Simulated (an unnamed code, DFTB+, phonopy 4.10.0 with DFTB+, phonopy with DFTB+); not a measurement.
# RbCdF3 (Pm-3m): a ladder of cost for phonons, part 2 of 3

Wanted: phonons of RbCdF3 (Pm-3m) from tight binding beside DFT, with their cost.

unnamed code; DFT LDA, scalar-relativistic, plane waves, PAW (first level; the others are named where they enter).

So far. Step 2 (A probe with smearing): A gap of 2.9 eV opens on this mesh, so the crystal is taken as an insulator; the start stands at -4.3 GPa. Step 4 (Tight relaxation): The pressure is down to 0.002 GPa, small enough for phonons.

### Step 5. Reference phonons by linear response

Linear response needs no supercell and no finite shift, so it serves as the reference. The response to a field is asked too, for the Born charges and infrared strengths. Its interpolated bands hold the LO-TO term, so only solved modes are compared with the displaced cells.

File input.yaml:

```yaml
crystal:
  lattice:
    - [4.327707071, 0.0, 0.0]
    - [0.0, 4.327707071, 0.0]
    - [0.0, 0.0, 4.327707071]
  atoms:
    - { symbol: Rb, position: [0.0, 0.0, 0.0] }
    - { symbol: Cd, position: [0.5, 0.5, 0.5] }
    - { symbol: F, position: [0.0, 0.5, 0.5] }
    - { symbol: F, position: [0.5, 0.0, 0.5] }
    - { symbol: F, position: [0.5, 0.5, 0.0] }
kpoints:
  mp_grid: { grid: [8, 8, 8] }
hamiltonian:
  xc: lda
scf:
  occupations: { method: fixed }
output:
  eigenvalues: true
phonons:
  method: dfpt
  dielectric: true
  rigid_motions: translations
  qmesh: [2, 2, 2]
  temperatures: { t_max: 1000, t_step: 50 }
  qpath:
    path:
      - [[0.0, 0.0, 0.0], [0.0, 0.5, 0.0], [0.5, 0.5, 0.0], [0.0, 0.0, 0.0], [0.5, 0.5, 0.5], [0.0, 0.5, 0.0]]
      - [[0.5, 0.5, 0.5], [0.5, 0.5, 0.0]]
    npoints: 12
```

Started as:

```
> dft run input.yaml --threads 2 --pin off --max-ram 5120MiB --backend cpu --events-out ev --progress --plain --runs-dir out
```

Numbers of over 12 decimals in the logs are rounded to 6 here.

Output:

```text
[...]
Crystal: 5 atoms, lattice volume = 81.054 Å³
Basis set: ecut = 420 eV, 1575 PW (Γ), exchange–correlation on 60×60×60 points (8 copies of the dense FFT grid, shifted against one another)
Bands: 30, of which v1, the nominal top of the filled ones, is band 25 counted from 1 (24 counted from 0)
Symmetry: 48 space group operations
k-points: 170 of 512 (irreducible under 2 space group operations, time reversal used)
[...]
SCF iter   1: F=—  HF=-13673.791936 eV  |F-HF|=—  |Δ(HF+E_count)|=         —  Δρ=1.92e-2  dr2=2.16e-1  ethr=1.77e-3  ⟨swp⟩=5.0  Hψ=18344  notcnv=0  defer=453
[...]
SCF iter   9: F=-13673.729220 eV  HF=-13673.729220 eV  |F-HF|=3.64e-12  |Δ(HF+E_count)|=  1.11e-10  Δρ=1.50e-7  dr2=1.97e-11  ethr=1.00e-12  ⟨swp⟩=12.4  Hψ=32298  notcnv=0
SCF 1 converged in 9 iterations: F = -13673.729220 eV  dr2 = 1.97e-11
[...]
DFPT response loops at Γ: preconditioner auto → none (the input reference at scf.mixing.eps_inf says where Resta's filter doesn't serve); β = 0.50; Broyden in place of MSR1
NSCF: frozen V_eff on 35 k-points
[...]
DFPT response loops at q = (0, 0, -0.5) (fractional): preconditioner auto → Resta (q_TF=auto, 2.517 Å⁻¹)  ε∞=4.5 (no band partly filled); β = 1.00, the filter's whole step (`scf.mixing.beta` (0.50) is not read by the response loops at its default; to damp them type it under 1.00, their step now; it binds the ground state too); Broyden in place of MSR1
[...]
SCF converged after 9 iterations
Free energy (F): -13673.729220 eV
[...]
Internal energy: -13673.729220 eV  (E = F + TS)
E sigma→0 (E₀):  -13673.729220 eV
Fermi energy:    4.992989 eV
[...]
--- Band table (eV; the first three rows and the last of 170) ---
  k-point 0: bands = [... 21 lower, 2.8628, 3.0390, 3.0390, 3.0390, 7.9537, 12.6405, 12.6405, 13.8592, ... 1 higher]
  k-point 1: bands = [... 21 lower, 2.8757, 2.9863, 3.0453, 3.0453, 8.2461, 12.7618, 12.7816, 13.9123, ... 1 higher]
  k-point 2: bands = [... 21 lower, 2.8789, 2.9581, 3.0914, 3.0914, 9.0234, 12.8513, 13.0686, 14.3232, ... 1 higher]
  k-point 169: bands = [... 21 lower, 3.3287, 3.3287, 4.9930, 4.9930, 12.2555, 12.2555, 12.2555, 13.8245, ... 1 higher]
--- Phonons (Γ-DFPT): 4 representative perturbations + reference, on 170 of 512 k-points (Σ response iterations 13) ---
  k mesh reduced under 2 symmetry operations, with k and −k counted as one. Each operation leaves every solved perturbation unchanged. A smaller set is not considered because the run solves the response to a homogeneous field
  ASR residual: 9.481e-5 → 0.000e0 eV/Å²; symmetrization residual: 4.174e-6 eV/Å²
  ASR residual per site (eV/Å²): 9.48e-5 5.98e-5 9.42e-5 9.42e-5 9.42e-5
  Γ frequencies (cm⁻¹): 0.00 0.00 0.00 58.85 58.85 58.85 62.56 62.56 62.56 115.05 115.05 115.05 452.07 452.07 452.07
  ε∞ (high-frequency dielectric tensor):
        2.533836     0.000000     0.000000
       -0.000000     2.533836     0.000000
        0.000000     0.000000     2.533836
  ε⁰ (static dielectric tensor: ions relaxed, cell fixed):
       18.330793     0.000000     0.000000
        0.000000    18.330793    -0.000000
        0.000000    -0.000000    18.330793
  ε⁰ − ε∞ (ionic part):
       15.796957     0.000000     0.000000
        0.000000    15.796957    -0.000000
        0.000000    -0.000000    15.796957
  softest optical mode at Γ: 58.85 cm⁻¹; the repairs (sum rule, projections) moved no ω² at Γ by more than (1.50 cm⁻¹)²
  Born effective charges Z* (e; rows j = field, columns β = displacement):
    site 0:
         1.24795   -0.00000   -0.00000
         0.00000    1.24795    0.00000
         0.00000    0.00000    1.24795
    site 1:
         2.35349    0.00000    0.00000
         0.00000    2.35349    0.00000
         0.00000    0.00000    2.35349
    site 2:
        -1.75717   -0.00000    0.00000
        -0.00000   -0.92214    0.00000
         0.00000    0.00000   -0.92214
    site 3:
        -0.92214    0.00000    0.00000
        -0.00000   -1.75717   -0.00000
         0.00000    0.00000   -0.92214
    site 4:
        -0.92214   -0.00000   -0.00000
         0.00000   -0.92214    0.00000
         0.00000    0.00000   -1.75717
  Z* charge neutrality: 1.681e-5 e pre-enforcement
  k-mesh period / interband length: 34.6 Å / 1.12 Å = 30.92 at k = (0.0000, 0.0000, 0.0000), direct gap 4.915 eV — 14 or more, which is no proof of convergence
  optical modes at Γ without the LO–TO term, one row a degenerate level:
      ω (cm⁻¹)  modes    IR ((D/Å)²/amu)
         58.85      3             4.6297
         62.56      3             0.0000
        115.05      3             5.3600
        452.07      3            12.1259
  optical modes at Γ + LO–TO along q̂ = [1.0000, 0.0000, 0.0000]:
      ω (cm⁻¹)  modes    IR ((D/Å)²/amu)
         58.85      2             3.0865
         62.56      3             0.0000
         84.86      1             0.0581
        115.05      2             3.5733
        192.78      1             2.0051
        452.07      2             8.0840
        503.25      1             5.3087
  optical modes at Γ + LO–TO along q̂ = [0.0000, 1.0000, 0.0000]:
      ω (cm⁻¹)  modes    IR ((D/Å)²/amu)
         58.85      2             3.0865
         62.56      3             0.0000
         84.86      1             0.0581
        115.05      2             3.5733
        192.78      1             2.0051
        452.07      2             8.0840
        503.25      1             5.3087
  optical modes at Γ + LO–TO along q̂ = [0.0000, 0.0000, 1.0000]:
      ω (cm⁻¹)  modes    IR ((D/Å)²/amu)
         58.85      2             3.0865
         62.56      3             0.0000
         84.86      1             0.0581
        115.05      2             3.5733
        192.78      1             2.0051
        452.07      2             8.0840
        503.25      1             5.3087
--- Phonons (arbitrary-q DFPT): 4 irreducible q on the 2×2×2 mesh ---
  q = [0.0000, 0.0000, 0.0000] (star 1, of the zone-centre solve; hermiticity 6.17e-7, symmetrization 1.39e-7): -0.00 0.00 0.00 58.85 58.85 58.85 62.56 62.56 62.56 115.05 115.05 115.05 452.07 452.07 452.07
  q = [0.0000, 0.0000, -0.5000] (star 3, 9 solved perturbations in 975 linear systems a pass and spin channel, the states on 125 of 512 k-point pairs; hermiticity 5.73e-7, symmetrization 1.73e-12): 47.19 47.19 51.05 51.05 82.45 87.68 89.88 89.88 102.57 102.57 150.92 226.85 451.61 451.61 467.70
[...]
sum rule: each row above includes the acoustic sum rule's correction from the zone centre's row sums; it moved no ω² by more than (1.16 cm⁻¹)²
  mesh force constants: q→R imaginary residual 5.74e-18; ASR residual 9.481e-5 → 0.000e0 eV/Å²; symmetrization residual 1.243e-14 eV/Å²
  interpolated dispersion: 75 rows × 15 modes
  density of states and harmonic sums: on the 14×14×14 q-mesh, interpolated from the force constants of a 2×2×2 supercell (with the dipole–dipole term)
  largest difference from the sums on the solved wave vectors: F 8.25e-2 eV, S 1.05e-4 and C_V 2.21e-5 eV/K
  zero-point energy: 0.153058 eV/cell   skipped modes (ω ≤ 0): 112, of them read as no rigid motion or as one in doubt: 109 (8.666e-1 modes/cell left out, lowest -75.56 cm⁻¹)   left out of the sums: 5.78e-2 of the cell's modes: C_V's classical limit lies that fraction below 3 k_B per atom; for a crystal, a wire or a layer, F and S can be off by more, and a phonons.interpolated_qmesh denser along its periods is the remedy for the sampling
```

Wall time 2.2 min (2 threads of AMD EPYC 9R45, shared host); peak memory 1.7 GiB.

Worked out from the results:

```
sum-rule residual before enforcement                               : 9.48e-5 eV/Å²
miss of the charge sum rule                                        : 1.68e-5 e
lowest frequency on the path                                       : -75.56 cm⁻¹
share of modes beyond 3i cm⁻¹ on the dense interpolated mesh       : 0.0623
highest optical zone-centre mode (no LO-TO term)                   : 452.1 cm⁻¹
lowest optical zone-centre mode                                    : 58.85 cm⁻¹
mean high-frequency dielectric constant                            : 2.534
largest Born charge in size (third of the trace)                   : 2.353 e
mean static dielectric constant                                    : 18.33
highest mode moved by the LO-TO term                               : 503.2 cm⁻¹
lowest mode on the q mesh (acoustic ones at the zone centre apart) : -75.56 cm⁻¹
```

Frequencies (cm⁻¹) at each irreducible wavevector; negative means imaginary. Frequencies by wavevector:

| q (fractions) | star | mode 1 | mode 2 | mode 3 | mode 4 | mode 13 | mode 14 | mode 15 |
| --- | --- | --- | --- | --- | --- | --- | --- | --- |
| 0 0 0 | 1 | 0 | 0 | 0 | 58.85 | 452.1 | 452.1 | 452.1 |
| 0 0 -0.5 | 3 | 47.19 | 47.19 | 51.05 | 51.05 | 451.6 | 451.6 | 467.7 |
| 0 -0.5 -0.5 | 3 | -72.13 | 49.97 | 49.97 | 50.5 | 349.2 | 451 | 506.5 |
| -0.5 -0.5 -0.5 | 1 | -75.56 | -75.56 | -75.56 | 58.91 | 349.1 | 349.1 | 530.7 |

No LO-TO term; unit eigenvectors of the mass-weighted matrix. The modes at Γ (shares of kinetic energy by element, %):

| mode | frequency (cm⁻¹) | symmetry | Rb % | Cd % | F % |
| --- | --- | --- | --- | --- | --- |
| 1 | 0.0 | T1u | 34 | 44 | 22 |
| 2 | 0.0 | T1u | 34 | 44 | 22 |
| 3 | 0.0 | T1u | 34 | 44 | 22 |
| 4 | 58.9 | T1u | 61 | 9 | 30 |
| 5 | 58.9 | T1u | 61 | 9 | 30 |
| 6 | 58.9 | T1u | 61 | 9 | 30 |
| 7 | 62.6 | T2u | 0 | 0 | 100 |
| 8 | 62.6 | T2u | 0 | 0 | 100 |
| 9 | 62.6 | T2u | 0 | 0 | 100 |
| 10 | 115.1 | T1u | 6 | 36 | 58 |
| 11 | 115.1 | T1u | 6 | 36 | 58 |
| 12 | 115.1 | T1u | 6 | 36 | 58 |
| 13 | 452.1 | T1u | 0 | 10 | 90 |
| 14 | 452.1 | T1u | 0 | 10 | 90 |
| 15 | 452.1 | T1u | 0 | 10 | 90 |

Displacements in mode 6 (58.9 cm⁻¹), the largest set to 1:
```
Rb1  0.07  0.36  0.99
Cd2 -0.02 -0.13 -0.34
F3  -0.03 -0.37 -1.00
F4  -0.07 -0.16 -1.00
F5  -0.07 -0.37 -0.44
```

Displacements in mode 14 (452.1 cm⁻¹), the largest set to 1:
```
Rb1  0.00  0.00  0.00
Cd2  0.00 -0.05 -0.14
F3   0.00 -0.03 -0.08
F4   0.00  0.36 -0.08
F5   0.00 -0.03  1.00
```

Transverse modes. Infrared lines, with heights relative to the strongest:

| position (cm⁻¹) | label | IR intensity ((D/Å)²/amu), degenerate modes summed, relative |
| --- | --- | --- |
| 59 | T1u | 38 |
| 63 | T2u | 0.0 |
| 115 | T1u | 44 |
| 452 | T1u | 100 |

The lowest mode on the 2×2×2 mesh, acoustic ones at Γ apart, is imaginary, 76i cm⁻¹.

### Step 6. Forces on displaced supercells, DFTB+ GFN1-xTB

Moving one atom of a 2×2×2 supercell by 0.01 Å and reading all forces gives a row of force constants; symmetry keeps the number of cells small. Extended tight binding keeps a minimal basis and fitted matrix elements, to save cost against DFT; its parameters were fitted to molecules.

This step: GFN1-xTB tight binding, periodic (DFTB+ 25.1).

File forces.py:

```python
import os
import numpy as np
from ase.io import read, write
from ase.units import Rydberg
from ase.calculators.dftb import Dftb
from glob import glob

def calculator(label):
    return Dftb(label=label, directory=label, kpts={'size': (4, 4, 4), 'gamma': True}, Hamiltonian_='xTB', Hamiltonian_Method='GFN1-xTB', Hamiltonian_SCCTolerance=1e-8, Hamiltonian_MaxSCCIterations=200, Hamiltonian_Filling='Fermi { Temperature [K] = 300 }', Hamiltonian_Mixer='Broyden { MixingParameter = 0.1 }')

forces = []
for name in sorted(glob('POSCAR-*')):
    atoms = read(name, format='vasp')
    atoms.calc = calculator(name.replace('POSCAR', 'disp'))
    forces.append(atoms.get_forces())
    print(name, 'energy', round(atoms.get_potential_energy(), 6), 'eV  largest force', round(float(abs(forces[-1]).max()), 5), 'eV/A', flush=True)
np.save('forces.npy', np.array(forces))
```

File POSCAR:

```
Rb Cd F 
 1.0000000000000000
     4.3277070710241938    0.0000000000000000   -0.0000000000000000
     0.0000000000000000    4.3277070710241938    0.0000000000000000
    -0.0000000000000000    0.0000000000000000    4.3277070710241938
 Rb  Cd  F  
   1   1   3
Direct
 -0.0000000000000000  0.0000000000000000  0.0000000000000000
  0.5000000000000000  0.5000000000000000  0.5000000000000000
 -0.0000000000000000  0.5000000000000000  0.5000000000000000
  0.5000000000000000 -0.0000000000000000  0.5000000000000000
  0.5000000000000000  0.5000000000000000 -0.0000000000000000
```

File displace.py:

```python
import phonopy
from phonopy.interface.calculator import read_crystal_structure, write_supercells_with_displacements
cell, info = read_crystal_structure('POSCAR', interface_mode='vasp')
ph = phonopy.Phonopy(cell, supercell_matrix=[2, 2, 2], primitive_matrix='P')
ph.generate_displacements(distance=0.01)
write_supercells_with_displacements('vasp', ph.supercell, ph.supercells_with_displacements)
ph.save('phonopy_disp.yaml')
print(len(ph.supercells_with_displacements), 'displaced supercells of', len(ph.supercell), 'atoms')
```

Started as:

```
> python displace.py
> OMP_NUM_THREADS=2 python forces.py
```

Output:

```text
POSCAR-001 energy -3657.533059 eV  largest force 0.01183 eV/A
POSCAR-002 energy -3657.533666 eV  largest force 0.10937 eV/A
POSCAR-003 energy -3657.533253 eV  largest force 0.03477 eV/A
```

The largest force components lie between 0.012 and 0.11 eV/Å.

### Step 7. Force constants by phonopy, DFTB+ GFN1-xTB

Forces over shifts give the constants, symmetry fills in the rest, and the drift of the forces is removed so that the acoustic modes vanish at Γ. Only wavevectors that fit the supercell are exact.

File phonons.py:

```python
import numpy as np
import phonopy

ph = phonopy.load('phonopy_disp.yaml', produce_fc=False, is_nac=False)
f = np.load('forces.npy')
ph.forces = f - f.mean(axis=1, keepdims=True)
ph.produce_force_constants()
ph.symmetrize_force_constants()
ph.run_mesh([2, 2, 2], is_gamma_center=True)
m = ph.get_mesh_dict()
for q, w, x in zip(m['qpoints'], m['weights'], m['frequencies']):
    print('q', np.round(q, 4), 'weight', w, 'THz', np.round(x, 3))
ph.run_mesh([15, 15, 15], is_gamma_center=True)
ph.run_thermal_properties(temperatures=[100, 300], cutoff_frequency=0.05)
for t, F, S, C in zip(*ph.thermal_properties.thermal_properties):
    print(f'T {t:.0f} K  F {F:.3f} kJ/mol  S {S:.3f} J/K/mol  Cv {C:.3f} J/K/mol')
```

Started as:

```
> python phonons.py
```

Output:

```text
<dir> DeprecationWarning: get_mesh_dict() is deprecated. Use the mesh property to access the Mesh result object; its qpoints, weights, frequencies, eigenvectors, and group_velocities attributes replace the dict keys.
  m = ph.get_mesh_dict()
q [0. 0. 0.] weight 1 THz [-9.595 -9.595 -9.595 -8.221 -8.221 -8.221 -3.379 -3.379 -3.379 -0.
  0.     0.     1.404  1.404  1.404]
q [-0.5  0.   0. ] weight 3 THz [-9.564 -8.958 -8.958 -8.155 -8.063 -8.063 -4.573 -4.573 -2.064 -2.064
  1.245  1.245  2.17   4.177  4.414]
q [-0.5 -0.5  0. ] weight 3 THz [-9.023 -9.023 -8.625 -8.078 -8.078 -6.971 -6.498 -4.542 -1.31  -1.31
  1.475  1.518  2.317  2.317  4.218]
q [-0.5 -0.5 -0.5] weight 1 THz [-8.622 -8.622 -8.622 -7.1   -7.1   -7.1   -4.581 -4.581 -4.581 -4.534
 -4.534  2.131  2.131  2.131  3.182]
T 100 K  F 0.122 kJ/mol  S 38.035 J/K/mol  Cv 32.041 J/K/mol
T 300 K  F -11.847 kJ/mol  S 75.441 J/K/mol  Cv 35.098 J/K/mol
```

Numbers from this step:

| Quantity | Value |
| --- | --- |
| share of modes beyond 3i cm⁻¹ on the dense interpolated mesh | 0.716 |
| lowest frequency on the path | -320.1 cm⁻¹ |
| highest optical zone-centre mode (no LO-TO term) | 46.84 cm⁻¹ |
| lowest optical zone-centre mode | -320.1 cm⁻¹ |
| lowest mode on the q mesh (acoustic ones at the zone centre apart) | -320.1 cm⁻¹ |

No LO-TO term; unit eigenvectors of the mass-weighted matrix. The modes at Γ (shares of kinetic energy by element, %) (negative means imaginary):

| mode | frequency (cm⁻¹) | symmetry | Rb % | Cd % | F % |
| --- | --- | --- | --- | --- | --- |
| 1 | -320.1 | T1u | 0 | 29 | 71 |
| 2 | -320.1 | T1u | 0 | 29 | 71 |
| 3 | -320.1 | T1u | 0 | 29 | 71 |
| 4 | -274.2 | T2u | 0 | 0 | 100 |
| 5 | -274.2 | T2u | 0 | 0 | 100 |
| 6 | -274.2 | T2u | 0 | 0 | 100 |
| 7 | -112.7 | T1u | 2 | 1 | 97 |
| 8 | -112.7 | T1u | 2 | 1 | 97 |
| 9 | -112.7 | T1u | 2 | 1 | 97 |
| 10 | 0.0 | T1u | 34 | 44 | 22 |
| 11 | 0.0 | T1u | 34 | 44 | 22 |
| 12 | 0.0 | T1u | 34 | 44 | 22 |
| 13 | 46.8 | T1u | 64 | 26 | 10 |
| 14 | 46.8 | T1u | 64 | 26 | 10 |
| 15 | 46.8 | T1u | 64 | 26 | 10 |

Displacements in mode 2 (-320.1 cm⁻¹), the largest set to 1:
```
Rb1  0.00 -0.01  0.01
Cd2  0.00 -0.38  0.25
F3   0.00  1.00 -0.66
F4   0.00  0.31 -0.66
F5   0.00  1.00 -0.20
```

Displacements in mode 7 (-112.7 cm⁻¹), the largest set to 1:
```
Rb1  0.00 -0.07 -0.07
Cd2  0.00 -0.04 -0.04
F3   0.00 -0.19 -0.20
F4   0.00  0.91 -0.20
F5   0.00 -0.19  1.00
```

Frequencies (cm⁻¹) at each irreducible wavevector; negative means imaginary. Frequencies by wavevector:

| q (fractions) | star | mode 1 | mode 2 | mode 3 | mode 4 | mode 13 | mode 14 | mode 15 |
| --- | --- | --- | --- | --- | --- | --- | --- | --- |
| 0 0 0 | 1 | -320.1 | -320.1 | -320.1 | -274.2 | 46.84 | 46.84 | 46.84 |
| -0.5 0 0 | 3 | -319 | -298.8 | -298.8 | -272 | 72.39 | 139.3 | 147.2 |
| -0.5 -0.5 0 | 3 | -301 | -301 | -287.7 | -269.5 | 77.3 | 77.3 | 140.7 |
| -0.5 -0.5 -0.5 | 1 | -287.6 | -287.6 | -287.6 | -236.8 | 71.07 | 71.07 | 106.1 |

Phonopy, no LO-TO term. Phonon branches along the path, in cm⁻¹:

| point | branch 1 | branch 2 | branch 3 | branch 4 | branch 12 | branch 13 | branch 14 | branch 15 |
| --- | --- | --- | --- | --- | --- | --- | --- | --- |
| Γ | -320 | -320 | -320 | -274 | 0 | 47 | 47 | 47 |
| halfway | -309 | -309 | -273 | -273 | 42 | 42 | 54 | 84 |
| X | -319 | -299 | -299 | -272 | 42 | 72 | 139 | 147 |
| halfway | -311 | -286 | -282 | -269 | 58 | 75 | 102 | 137 |
| M | -301 | -301 | -288 | -270 | 51 | 77 | 77 | 141 |
| halfway | -298 | -281 | -272 | -268 | 45 | 60 | 64 | 94 |
| Γ | -320 | -320 | -320 | -274 | 0 | 47 | 47 | 47 |
| halfway | -283 | -278 | -278 | -255 | 61 | 62 | 62 | 103 |
| R | -288 | -288 | -288 | -237 | 71 | 71 | 71 | 106 |
| halfway | -303 | -285 | -279 | -260 | 61 | 64 | 74 | 128 |
| X | -319 | -299 | -299 | -272 | 42 | 72 | 139 | 147 |
| jump to R | -288 | -288 | -288 | -237 | 71 | 71 | 71 | 106 |
| halfway | -294 | -294 | -288 | -258 | 61 | 73 | 73 | 125 |
| M | -301 | -301 | -288 | -270 | 51 | 77 | 77 | 141 |

The phonon density of states has structure finer than the step of the table below, so its rows give means over 10 cm⁻¹, whole bins alone (the curve runs from -330 to 163 cm⁻¹). Peaks (cm⁻¹: height): Cd -296.0: 0.0131, -165.8: 0.0389, -137.9: 0.0220, -85.2: 0.0140; F -280.5: 0.135, -106.9: 0.0326, 128.7: 0.0301; Rb 48.1: 0.0827, 72.9: 0.100.

Phonopy on the run's constants, 13x13x13 mesh, Gaussian sigma 3.5 cm-1. Phonon density of states against wavenumber; means over each step; values in 1/cm⁻¹/cell:

| wavenumber (cm⁻¹) | Cd | F | Rb |
| --- | --- | --- | --- |
| -320 | 0.00157 | 0.00354 | 0 |
| -310 | 0.00622 | 0.0168 | 0 |
| -300 | 0.0117 | 0.0443 | 0 |
| -290 | 0.00935 | 0.0877 | 0 |
| -280 | 0.00578 | 0.126 | 0 |
| -270 | 0.00341 | 0.113 | 0 |
| -260 | 0.00291 | 0.0790 | 0 |
| -250 | 0.00194 | 0.0553 | 0 |
| -240 | 4.8e-4 | 0.0265 | 0 |
| -230 | 3.4e-5 | 0.00471 | 0 |
| -220 | 4.0e-4 | 2.7e-4 | 0 |
| -210 | 0.00290 | 0.00184 | 0 |
| -200 | 0.00603 | 0.00386 | 0 |
| -190 | 0.00949 | 0.00581 | 0 |
| -180 | 0.0145 | 0.00780 | 9.5e-6 |
| -170 | 0.0310 | 0.00995 | 4.1e-5 |
| -160 | 0.0244 | 0.0132 | 4.0e-5 |
| -150 | 0.0155 | 0.0202 | 6.2e-5 |
| -140 | 0.0202 | 0.0156 | 8.5e-5 |
| -130 | 0.0176 | 0.0195 | 6.3e-5 |
| -120 | 0.0106 | 0.0262 | 1.2e-4 |
| -110 | 0.0100 | 0.0300 | 1.7e-4 |
| -100 | 0.0126 | 0.0206 | 1.7e-4 |
| -90 | 0.0131 | 0.0145 | 2.8e-4 |
| -80 | 0.0126 | 0.0135 | 3.0e-4 |
| -70 | 0.0100 | 0.0110 | 4.0e-4 |
| -60 | 0.00809 | 0.00911 | 3.7e-4 |
| -50 | 0.00653 | 0.00593 | 3.0e-4 |
| -40 | 0.00251 | 0.00423 | 1.6e-4 |
| -30 | 0.00295 | 0.00260 | 3.3e-4 |
| -20 | 0.00178 | 0.00115 | 2.1e-4 |
| -10 | 7.1e-4 | 6.8e-4 | 6.6e-5 |
| 0 | 9.3e-5 | 5.7e-5 | 4.5e-5 |
| 10 | 7.0e-4 | 5.8e-4 | 9.7e-5 |
| 20 | 8.9e-4 | 0.00164 | 6.9e-5 |
| 30 | 0.00183 | 0.00132 | 0.00125 |
| 40 | 0.00288 | 0.00282 | 0.0354 |
| 50 | 0.00255 | 0.00371 | 0.0762 |
| 60 | 0.00145 | 0.00261 | 0.0621 |
| 70 | 0.00163 | 0.00596 | 0.0883 |
| 80 | 0.00234 | 0.00384 | 0.0289 |
| 90 | 9.9e-4 | 0.00180 | 3.6e-4 |
| 100 | 0.00201 | 0.00423 | 3.8e-4 |
| 110 | 0.00159 | 0.0126 | 8.9e-4 |
| 120 | 0.00209 | 0.0196 | 6.3e-4 |
| 130 | 0.00151 | 0.0286 | 0.00128 |
| 140 | 4.5e-4 | 0.0149 | 8.7e-4 |
| 150 | 1.3e-4 | 0.00173 | 1.7e-4 |

The thermal lines of the log leave the imaginary modes out and are not taken as results.

The top of the spectrum, reached at another wavevector, goes from 531 cm⁻¹ in the first level to 148 cm⁻¹ in the same cell, which was relaxed with LDA and not with GFN1-xTB.

[end of part 2 of 3]

[Host names and launcher messages were left out of these logs when they were recorded.]

[Logs are printed without paths, hosts, clocks, repeated set-up lines and the standing remarks that a program may print on its own settings, such as how far it seeks lower states.]

[Hosts, paths, dates, database ids (printed as entryN), source tags and the programs' standing remarks are cut or masked in the printed files.]
